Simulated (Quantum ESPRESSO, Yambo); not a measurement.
SiO2 (Quartz), treated twice.

It takes space group P3_121 (No. 152, trigonal). Conventional cell: a = 4.916 Å, b = 4.916 Å, c = 5.409 Å, α = 90.00°, β = 90.00°, γ = 120.00°. Nearest to Si lie 4 O at 1.61 Å. Nearest to O lie 2 Si at 1.61 Å. Farther neighbours and most contacts between anions are not listed.

```cif
data_structure
_symmetry_space_group_name_H-M 'P 1'
_symmetry_Int_Tables_number 1
_cell_length_a 4.9158
_cell_length_b 4.9158
_cell_length_c 5.4091
_cell_angle_alpha 90.000
_cell_angle_beta 90.000
_cell_angle_gamma 120.000
_cell_volume 113.20
loop_
_atom_site_label
_atom_site_type_symbol
_atom_site_fract_x
_atom_site_fract_y
_atom_site_fract_z
_atom_site_occupancy
Si1 Si 0.53030 0.00000 0.33333 1
Si2 Si 0.00000 0.53030 0.66667 1
Si3 Si 0.46970 0.46970 0.00000 1
O4 O 0.14620 0.41420 0.88100 1
O5 O 0.58580 0.73200 0.21433 1
O6 O 0.26800 0.85380 0.54767 1
O7 O 0.41420 0.14620 0.11900 1
O8 O 0.73200 0.58580 0.78567 1
O9 O 0.85380 0.26800 0.45233 1
```

The cell and positions come from the Crystallography Open Database and are kept as given unless a step says otherwise.

The first (Yambo, G0W0 on LDA, norm-conserving files, 3×3×2 mesh, 216 bands, screening to 136.1 eV, Godby-Needs plasmon pole) moved the gap on the mesh from 5.80 eV to 8.78 eV.

Q: What gap does the second give (Yambo, G0W0 on LDA, norm-conserving files, 3×3×2 mesh, 496 bands, screening to 204.1 eV, Godby-Needs plasmon pole)?

8.95 eV, that is +0.17 eV from the first. More bands and a higher cutoff deepen the correlation part, unequally for the two edges.

In the G0W0 run levels were corrected at 2 k points alone, so a gap called «on the mesh» is the least over those, and an edge elsewhere would be missed.

The 3×3×2 mesh is coarse for this cell, which bears on the long-range parts of exchange and screening.

Measured cost of this study's runs, whether or not they are used above (LDA, SiO2, 9 atoms, cutoff 72 Ry), on shared hosts:

| program | run | k-mesh | bands | screening cutoff | frequencies | hardware | wall time |
| --- | --- | --- | --- | --- | --- | --- | --- |
| Quantum ESPRESSO's pw.x | SCF | 6×6×4 | – | – | – | 4 MPI ranks of Arm Neoverse V1 | 92 s |
| Quantum ESPRESSO's pw.x | states at fixed density | 3×3×2 | 496 | – | – | 4 MPI ranks of Arm Neoverse V1 | 2.7 min |

Each time is that of one step. Some steps read the files of earlier runs, which need not all be listed here.

[Paths, hosts, dates, memory and timing lines, banners, echoed tables and standing remarks are left out of the program output.]

[Logs are printed without paths, hosts, clocks, repeated set-up lines and the standing remarks that a program may print on its own settings, such as how far it seeks lower states.]

[Runs of the session that timed out or met a known fault of the program may be left out.]

[Hosts, paths, dates, database ids (printed as entryN), source tags and the programs' standing remarks are cut or masked in the printed files.]

[This study's Quantum ESPRESSO runs used version 7.5.]
